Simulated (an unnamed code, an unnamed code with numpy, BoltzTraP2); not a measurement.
# RbH: band edges, effective masses and transport, part 2 of 3

How do electrons and holes move in RbH? Find the band edges, their curvature and the transport coefficients against doping.

unnamed code; DFT LDA, scalar-relativistic, plane waves, PAW.

So far, gap on the ground-state mesh (eV): step 2 (a first look on a coarse mesh) 2.54; step 3 (relaxation) 2.43; step 5 (tighter thresholds) 2.43. The relaxed cell has a = 5.786 Å (conventional setting).

The database entry behind the starting cell differs from later determinations by our own check (0.1 to 0.3 % short, probably kX units), so it need not match the best structure at ambient conditions.

## Step 6: Bands over the whole zone

Transport needs the bands over the whole zone. They are solved at fixed density on 20×20×20 points, with empty bands.

input.yaml reads:

```yaml
crystal:
  lattice:
    - [0.0, 2.8931945461, 2.8931945461]
    - [2.8931945461, 0.0, 2.8931945461]
    - [2.8931945461, 2.8931945461, 0.0]
  atoms:
    - { symbol: Rb, position: [0.0, 0.0, 0.0] }
    - { symbol: H, position: [0.5, 0.5, 0.5] }
kpoints:
  mp_grid: { grid: [8, 8, 8] }
  band_path:
    path:
      - [[0.0, 0.0, 0.0], [0.5, 0.0, 0.5], [0.625, 0.25, 0.625]]
      - [[0.375, 0.375, 0.75], [0.0, 0.0, 0.0], [0.5, 0.5, 0.5], [0.5, 0.25, 0.75], [0.5, 0.0, 0.5]]
    npoints: 8
hamiltonian:
  xc: lda
scf:
  occupations: { method: gaussian, width: 0.01 }
  n_extra_bands: 8
output:
  eigenvalues: true
  boltztrap: { nscf_kmesh: [20, 20, 20] }
checkpoint:
  read: start.run
  write: ck
  compress: false
  write_wavefunctions: false
  write_every: 100000
```

Run with:

```
$ dft run input.yaml --threads 2 --pin off --max-ram 5120MiB --backend cpu --events-out ev --progress --plain --runs-dir out
```

Numbers of over 12 decimals in the logs are rounded to 6 here.

What it wrote:

```text
[...]
Crystal: 2 atoms, lattice volume = 48.435 Å³
Basis set: ecut = 420 eV, 941 PW (Γ)
Bands: 13, of which v1, the nominal top of the filled ones, is band 5 counted from 1 (4 counted from 0)
Symmetry: 48 space group operations
[...]
k-points: 29 of 512
[...]
SCF iter   1: F=—  HF=-3186.785043 eV  |F-HF|=—  |Δ(HF+E_count)|=         —  Δρ=2.70e-7  dr2=2.05e-11  ethr=3.51e-7  ⟨swp⟩=3.2  Hψ=3978  notcnv=0
eigensolver tolerance schedule: the retry pair's looser diagonalisation over-reported the residual by 1709912.95 of it (diagonalisation noise at an unbounded share of the residual, at the tolerance the schedule requests for it); recorded, not acted on — ethr = c·dr2/N_el stays at c = 1.0e-1
[...]
SCF iter   2: F=-3186.785043 eV  HF=-3186.785043 eV  |F-HF|=3.64e-12  |Δ(HF+E_count)|=   1.40e-8  Δρ=1.60e-7  dr2=8.64e-12  ethr=1.00e-12  ⟨swp⟩=6.5  Hψ=1579  notcnv=0
SCF 1 converged in 2 iterations: F = -3186.785043 eV  dr2 = 8.64e-12
[...]
NSCF: frozen V_eff on 50 k-points
[...]
SCF converged after 2 iterations
Free energy (F): -3186.785043 eV
[...]
Internal energy: -3186.785043 eV  (E = F + TS)
E sigma→0 (E₀):  -3186.785043 eV
Fermi energy:    4.100618 eV
[...]
--- Band table (eV; the first three rows and the last of 29) ---
  k-point 0: bands = [... 1 lower, -7.0523, -7.0523, -7.0523, 0.5717, 9.5356, 9.5356, 9.5356, 10.0056, ... 4 higher]
  k-point 1: bands = [... 1 lower, -7.1771, -7.0645, -7.0645, 0.8501, 8.7589, 9.6505, 9.6505, 9.8087, ... 4 higher]
  k-point 2: bands = [... 1 lower, -7.4568, -7.0938, -7.0938, 1.5593, 7.2478, 9.5124, 9.5124, 9.9164, ... 4 higher]
  k-point 28: bands = [... 1 lower, -7.5029, -7.5029, -7.3299, 2.2622, 7.5773, 7.5773, 8.9975, 13.2040, ... 4 higher]
```

Elapsed: 2.9 s, on 2 threads of Arm Neoverse V2, shared host; peak memory 0.31 GiB; 5.6 s of CPU time.

Electronic bands along the path, in eV, zero at the Fermi level of the run; v1 is the highest filled band, c1 the lowest empty one:

| point | v1 | c1 | c2 | c3 | c4 |
| --- | --- | --- | --- | --- | --- |
| Γ | -3.53 | 5.43 | 5.43 | 5.43 | 5.91 |
| halfway | -2.50 | 3.67 | 3.77 | 6.17 | 6.17 |
| X | -2.30 | 2.83 | 4.26 | 8.01 | 8.01 |
| halfway | -2.18 | 2.89 | 4.13 | 7.03 | 7.22 |
| U | -1.88 | 2.83 | 3.86 | 6.32 | 6.71 |
| jump to K | -1.88 | 2.83 | 3.86 | 6.32 | 6.71 |
| halfway | -2.22 | 3.10 | 3.85 | 5.68 | 6.43 |
| Γ | -3.53 | 5.43 | 5.43 | 5.43 | 5.91 |
| halfway | -2.54 | 3.15 | 5.41 | 5.41 | 5.82 |
| L | -1.21 | 1.21 | 4.82 | 4.82 | 6.94 |
| halfway | -1.54 | 2.09 | 3.98 | 5.39 | 8.01 |
| W | -1.84 | 3.48 | 3.48 | 4.90 | 9.10 |
| halfway | -2.08 | 3.01 | 4.01 | 5.92 | 8.34 |
| X | -2.30 | 2.83 | 4.26 | 8.01 | 8.01 |

The electronic bands as a text plot (rows in eV, shown from -3.5 to 5.6 only):

```
    5.4 |++++               ++++     ++++++++         +++
    5.0 |  ++                        +       ++++ ++++   ++++
    4.7 |  ++                      ++    ++      ++++
    4.3 |    +       +++         ++                  +        +++
    3.9 |     ++  +++   +++     +++        +          ++    ++
    3.5 |     ++++         +++++                        ++++
    3.1 |         +             +           +            +  ++
    2.8 |          +++++++++  ++                        +     +++
    2.4 |                   ++               ++        +
    2.0 |                                      +      +
    1.6 |                                           ++
    1.2 |                                       ++++
    0.9 |
    0.5 |
    0.1 |
   -0.3 |
   -0.7 |
   -1.1 |                                        ***
   -1.4 |                   **                  *   ***
   -1.8 |                ***  **               *       ******
   -2.2 |       *********       *            **              ****
   -2.6 |     **                 **         *
   -3.0 |    *                     **      *
   -3.3 |****                        ******
         Γ           X  U|K            Γ         L        W     X
```

The path shows a direct gap of 2.43 eV (valence top at L, conduction bottom at L).

## Step 7: Curvature at the band edges

The curvature is taken from levels at small steps around each extremum, in 13 directions and at two step lengths.

input.yaml, the sections that differ from step 6:

```yaml
kpoints:
  mp_grid: { grid: [8, 8, 8] }
output:
  eigenvalues: true
  eigenstates:
    kpoints:
      - [0.0, 0.0, -0.5]
      - [0.0, 0.00368373, -0.49631627]
      - [0.00368373, 0.0, -0.49631627]
      - [0.00368373, 0.00368373, -0.5]
      - [0.00260479, 0.00260479, -0.494790419]
      - [-0.00260479, 0.00260479, -0.5]
      - [0.00260479, 0.005209581, -0.49739521]
      - [-0.00260479, 0.0, -0.49739521]
      [... 98 more points cut here ...]
# crystal, hamiltonian, scf, checkpoint: as in step 6
```

What it wrote:

```text
[...]
Crystal: 2 atoms, lattice volume = 48.435 Å³
Basis set: ecut = 420 eV, 941 PW (Γ)
Bands: 13, of which v1, the nominal top of the filled ones, is band 5 counted from 1 (4 counted from 0)
Symmetry: 48 space group operations
[...]
k-points: 29 of 512
[...]
SCF iter   2: F=-3186.785043 eV  HF=-3186.785043 eV  |F-HF|=3.64e-12  |Δ(HF+E_count)|=   1.40e-8  Δρ=1.60e-7  dr2=8.64e-12  ethr=1.00e-12  ⟨swp⟩=6.5  Hψ=1579  notcnv=0
SCF 1 converged in 2 iterations: F = -3186.785043 eV  dr2 = 8.64e-12
[...]
SCF converged after 2 iterations
Free energy (F): -3186.785043 eV
[...]
Internal energy: -3186.785043 eV  (E = F + TS)
E sigma→0 (E₀):  -3186.785043 eV
Fermi energy:    4.100618 eV
[...]
--- Band table (eV; the first three rows and the last of 29) ---
  k-point 0: bands = [... 1 lower, -7.0523, -7.0523, -7.0523, 0.5717, 9.5356, 9.5356, 9.5356, 10.0056, ... 4 higher]
  k-point 1: bands = [... 1 lower, -7.1771, -7.0645, -7.0645, 0.8501, 8.7589, 9.6505, 9.6505, 9.8087, ... 4 higher]
  k-point 2: bands = [... 1 lower, -7.4568, -7.0938, -7.0938, 1.5593, 7.2478, 9.5124, 9.5124, 9.9164, ... 4 higher]
  k-point 28: bands = [... 1 lower, -7.5029, -7.5029, -7.3299, 2.2622, 7.5773, 7.5773, 8.9975, 13.2040, ... 4 higher]
```

The job ended after 1.4 s (2 threads; peak memory 0.26 GiB).

This step gave:

```
gap                             : 2.426 eV
least direct gap at the extrema : 2.426 eV
```

Principal masses from central differences at 0.008 and 0.03 1/Å; none where several bands meet, where no mass tensor could be fitted or where the gap at the point is too small for a parabola. Band extrema:

| band | point | k1 | k2 | k3 | valleys in the zone | degeneracy | E - E_VBM (eV) | direct gap there (eV) | m1 (m_e) | m2 (m_e) | m3 (m_e) | DOS mass of one valley (m_e) | conductivity mass (m_e) | non-parabolicity (1/eV) |
| --- | --- | --- | --- | --- | --- | --- | --- | --- | --- | --- | --- | --- | --- | --- |
| conduction | L | 0 | 0 | -0.5 | 4 | 1 | 2.426 | 2.426 | 0.286 | 0.573 | 0.573 | 0.455 | 0.429 | - |
| valence | L | 0 | 0 | -0.5 | 4 | 1 | 0 | 2.426 | 0.353 | 1.36 | 1.36 | 0.867 | 0.697 | - |

Cartesian directions of the cell. Directional masses, by row:

| band | point | branch from the edge | offset from the edge (eV) | m along 100 (m_e) | m along 010 (m_e) | m along 001 (m_e) | m along 110 (m_e) | m along 101 (m_e) | m along 011 (m_e) | m along 111 (m_e) |
| --- | --- | --- | --- | --- | --- | --- | --- | --- | --- | --- |
| conduction | L | 1 | 0 | 0.429 | 0.429 | 0.429 | 0.343 | 0.573 | 0.573 | 0.516 |
| valence | L | 1 | 0 | 0.699 | 0.699 | 0.699 | 0.468 | 1.36 | 1.36 | 1.03 |

Band alignment, in eV, zero at the valence-band maximum:

|  | energy (eV) |
| --- | --- |
| conduction L | 2.43 |
| valence L | 0.00 |

The refined gap is 2.426 eV, within a few meV of the value on the ground-state mesh.

## Step 8: Transport from the interpolated bands

Boltzmann transport with one relaxation time: doping only moves the chemical potential, and τ drops out of the Seebeck and Hall coefficients.

This step: DFT LDA, scalar-relativistic, plane waves, PAW (unnamed code with numpy post-processing).

Numbers from this step:

```yaml
hole_density_of_states_mass_at_300_k: 2.3 m_e, all valleys
electron_density_of_states_mass_at_300_k: 1.16 m_e, all valleys; rough where light
gap_used: 2.426 eV
```

Rigid bands, constant relaxation time; rows that the mesh does not resolve are left out; x, y and z agree. Transport, by row, the first 40 of 48 rows:

| T (K) | doping (cm^-3, + holes) | mu - E_VBM (eV) | S x (uV/K) | sigma/tau x (1/(Ω m s)) | kappa_e/tau x (W/(m K s)) | S² sigma/tau x (W/(m K² s)) | R_H, B along z (cm³/C) | Lorenz number (1e-8 V²/K²) | conductivity mass (m_e) | minority/majority carriers | mean S with tau ~ 1/DOS (uV/K) |
| --- | --- | --- | --- | --- | --- | --- | --- | --- | --- | --- | --- |
| 300 | -1.00e21 | 2.72 | -36 | 5.61e19 | 4.01e14 | 7.26e10 | -0.00594 | 2.38 | 0.502 | 1.80e-47 | -19.7 |
| 300 | -3.00e20 | 2.559 | -75.8 | 1.81e19 | 1.21e14 | 1.04e11 | -0.0197 | 2.23 | 0.467 | 3.00e-44 | -49.9 |
| 300 | -1.00e20 | 2.483 | -137.6 | 6.21e18 | 3.81e13 | 1.18e11 | -0.0589 | 2.04 | 0.454 | 1.70e-42 | -102.1 |
| 300 | -3.00e19 | 2.433 | -226.1 | 1.89e18 | 1.09e13 | 9.65e10 | -0.196 | 1.92 | 0.448 | 3.90e-41 | -183.7 |
| 300 | -1.00e19 | 2.399 | -315.9 | 6.32e17 | 3.54e12 | 6.31e10 | -0.587 | 1.87 | 0.446 | 4.40e-40 | -270.5 |
| 300 | -3.00e18 | 2.366 | -417.9 | 1.90e17 | 1.05e12 | 3.32e10 | -1.96 | 1.85 | 0.445 | 5.30e-39 | -371.3 |
| 300 | -1.00e18 | 2.337 | -512.1 | 6.33e16 | 3.51e11 | 1.66e10 | -5.87 | 1.85 | 0.445 | 4.80e-38 | -465 |
| 300 | -1.00e17 | 2.277 | -710.3 | 6.34e15 | 3.50e10 | 3.20e9 | -58.7 | 1.84 | 0.445 | 4.90e-36 | -663.1 |
| 300 | 1.00e17 | 0.1752 | 797.1 | 3.64e15 | 1.99e10 | 2.31e9 | 47.9 | 1.83 | 0.774 | 4.90e-36 | 744.6 |
| 300 | 1.00e18 | 0.1155 | 598.8 | 3.64e16 | 1.99e11 | 1.30e10 | 4.79 | 1.83 | 0.774 | 4.90e-38 | 546.3 |
| 300 | 3.00e18 | 0.0869 | 504.3 | 1.09e17 | 5.99e11 | 2.78e10 | 1.59 | 1.83 | 0.774 | 5.40e-39 | 451.9 |
| 300 | 1.00e19 | 0.0551 | 401.2 | 3.63e17 | 2.00e12 | 5.85e10 | 0.478 | 1.84 | 0.776 | 4.70e-40 | 349.2 |
| 300 | 3.00e19 | 0.0247 | 308.5 | 1.08e18 | 6.04e12 | 1.03e11 | 0.159 | 1.85 | 0.779 | 4.80e-41 | 257.4 |
| 300 | 1.00e20 | -0.0132 | 211.4 | 3.57e18 | 2.05e13 | 1.59e11 | 0.0478 | 1.91 | 0.79 | 3.40e-42 | 162.8 |
| 300 | 3.00e20 | -0.0594 | 133.2 | 1.03e19 | 6.30e13 | 1.83e11 | 0.0159 | 2.03 | 0.819 | 1.90e-43 | 89.4 |
| 300 | 1.00e21 | -0.1416 | 70.5 | 3.09e19 | 2.08e14 | 1.54e11 | 0.0047 | 2.24 | 0.911 | 2.30e-45 | 33.8 |
| 600 | -1.00e21 | 2.712 | -70.4 | 5.55e19 | 7.47e14 | 2.75e11 | -0.00595 | 2.24 | 0.508 | 4.50e-24 | -41.4 |
| 600 | -3.00e20 | 2.542 | -135.2 | 1.77e19 | 2.17e14 | 3.24e11 | -0.0198 | 2.04 | 0.477 | 4.00e-22 | -97 |
| 600 | -1.00e20 | 2.45 | -214.7 | 6.05e18 | 6.94e13 | 2.79e11 | -0.0591 | 1.91 | 0.466 | 7.20e-21 | -170.9 |
| 600 | -3.00e19 | 2.374 | -312.5 | 1.83e18 | 2.04e13 | 1.79e11 | -0.197 | 1.86 | 0.462 | 1.00e-19 | -265.8 |
| 600 | -1.00e19 | 2.313 | -405.4 | 6.11e17 | 6.75e12 | 1.00e11 | -0.59 | 1.84 | 0.461 | 1.00e-18 | -357.8 |
| 600 | -3.00e18 | 2.25 | -508.5 | 1.84e17 | 2.02e12 | 4.75e10 | -1.97 | 1.83 | 0.461 | 1.10e-17 | -460.5 |
| 600 | -1.00e18 | 2.193 | -603 | 6.12e16 | 6.73e11 | 2.23e10 | -5.9 | 1.83 | 0.46 | 1.00e-16 | -554.9 |
| 600 | -1.00e17 | 2.073 | -801.3 | 6.12e15 | 6.73e10 | 3.93e9 | -59 | 1.83 | 0.46 | 1.00e-14 | -753.2 |
| 600 | 1.00e17 | 0.4088 | 893.4 | 3.25e15 | 3.52e10 | 2.59e9 | 47.9 | 1.81 | 0.868 | 1.00e-14 | 832.5 |
| 600 | 1.00e18 | 0.2897 | 695 | 3.25e16 | 3.53e11 | 1.57e10 | 4.79 | 1.81 | 0.868 | 1.00e-16 | 634.1 |
| 600 | 3.00e18 | 0.2328 | 600.5 | 9.74e16 | 1.06e12 | 3.51e10 | 1.6 | 1.81 | 0.868 | 1.20e-17 | 539.5 |
| 600 | 1.00e19 | 0.1701 | 497 | 3.24e17 | 3.53e12 | 8.01e10 | 0.479 | 1.81 | 0.869 | 1.00e-18 | 436.1 |
| 600 | 3.00e19 | 0.1121 | 403.1 | 9.70e17 | 1.06e13 | 1.58e11 | 0.16 | 1.82 | 0.872 | 1.10e-19 | 342.3 |
| 600 | 1.00e20 | 0.0456 | 301.9 | 3.20e18 | 3.53e13 | 2.92e11 | 0.0478 | 1.84 | 0.88 | 9.30e-21 | 241.6 |
| 600 | 3.00e20 | -0.0226 | 214.2 | 9.35e18 | 1.06e14 | 4.29e11 | 0.0159 | 1.89 | 0.904 | 8.30e-22 | 154.8 |
| 600 | 1.00e21 | -0.1201 | 131.4 | 2.86e19 | 3.48e14 | 4.94e11 | 0.00469 | 2.03 | 0.985 | 3.80e-23 | 73 |
| 900 | -1.00e21 | 2.698 | -101.3 | 5.45e19 | 1.04e15 | 5.60e11 | -0.00596 | 2.12 | 0.517 | 4.40e-16 | -63.6 |
| 900 | -3.00e20 | 2.513 | -179.1 | 1.73e19 | 3.03e14 | 5.55e11 | -0.0198 | 1.95 | 0.489 | 1.60e-14 | -134.5 |
| 900 | -1.00e20 | 2.399 | -264.8 | 5.87e18 | 9.87e13 | 4.11e11 | -0.0593 | 1.87 | 0.48 | 2.10e-13 | -216.8 |
| 900 | -3.00e19 | 2.295 | -365.1 | 1.77e18 | 2.93e13 | 2.36e11 | -0.198 | 1.84 | 0.477 | 2.60e-12 | -315.7 |
| 900 | -1.00e19 | 2.207 | -458.8 | 5.92e17 | 9.73e12 | 1.25e11 | -0.593 | 1.83 | 0.476 | 2.50e-11 | -408.9 |
| 900 | -3.00e18 | 2.112 | -562.2 | 1.78e17 | 2.92e12 | 5.62e10 | -1.98 | 1.82 | 0.476 | 2.80e-10 | -512.2 |
| 900 | -1.00e18 | 2.027 | -656.8 | 5.93e16 | 9.72e11 | 2.56e10 | -5.93 | 1.82 | 0.476 | 2.50e-9 | -606.7 |
| 900 | -1.00e17 | 1.848 | -855.1 | 5.93e15 | 9.72e10 | 4.33e9 | -59.3 | 1.82 | 0.475 | 2.50e-7 | -805.1 |

Mean of the diagonal. The Seebeck coefficient by p-type doping:

| p-type doping (cm^-3) | 300 K (μV/K) | 600 K (μV/K) | 900 K (μV/K) |
| --- | --- | --- | --- |
| 1.0e17 | 797 | 893 | 954 |
| 1.0e18 | 599 | 695 | 755 |
| 3.0e18 | 504 | 600 | 661 |
| 1.0e19 | 401 | 497 | 557 |
| 3.0e19 | 308 | 403 | 463 |
| 1.0e20 | 211 | 302 | 360 |
| 3.0e20 | 133 | 214 | 270 |
| 1.0e21 | 70.5 | 131 | 179 |

Table of density of states by energy, zero at the valence-band maximum; read off at these points:

| energy (eV) | density of states (states/eV/cell) |
| --- | --- |
| -1.40 | 0.323 |
| -1.20 | 0.494 |
| -1.00 | 1.55 |
| -0.80 | 1.75 |
| -0.60 | 2.60 |
| -0.40 | 2.41 |
| -0.20 | 0.717 |
| 0.00 | 0.038 |
| 0.20 | 0 |
| 0.40 | 0 |
| 0.60 | 0 |
| 0.80 | 0 |
| 1.00 | 0 |
| 1.20 | 0 |
| 1.40 | 0 |
| 1.60 | 0 |
| 1.80 | 0 |
| 2.00 | 0 |
| 2.20 | 0 |
| 2.40 | 0 |
| 2.60 | 0.178 |
| 2.80 | 0.317 |
| 3.00 | 0.414 |
| 3.20 | 0.592 |
| 3.40 | 0.703 |
| 3.60 | 1.03 |
| 3.74 | 1.22 |
| 3.80 | 1.18 |

Settings: bands on 20×20×20 points, 1607 star functions (5 a point), sums on 120×120×120; no shift of the gap.

The thermal density-of-states mass of electrons, 1.2 mₑ, agrees with 1.1 mₑ from the curvature and the valley count.

(Continued in part 3 of 3.)

[Launcher and loader lines and one remark on files are left out of these logs.]

[Logs are printed without paths, hosts, clocks, repeated set-up lines and the standing remarks that a program may print on its own settings, such as how far it seeks lower states.]

[Hosts, paths, dates, database ids (printed as entryN), source tags and the programs' standing remarks are cut or masked in the printed files.]
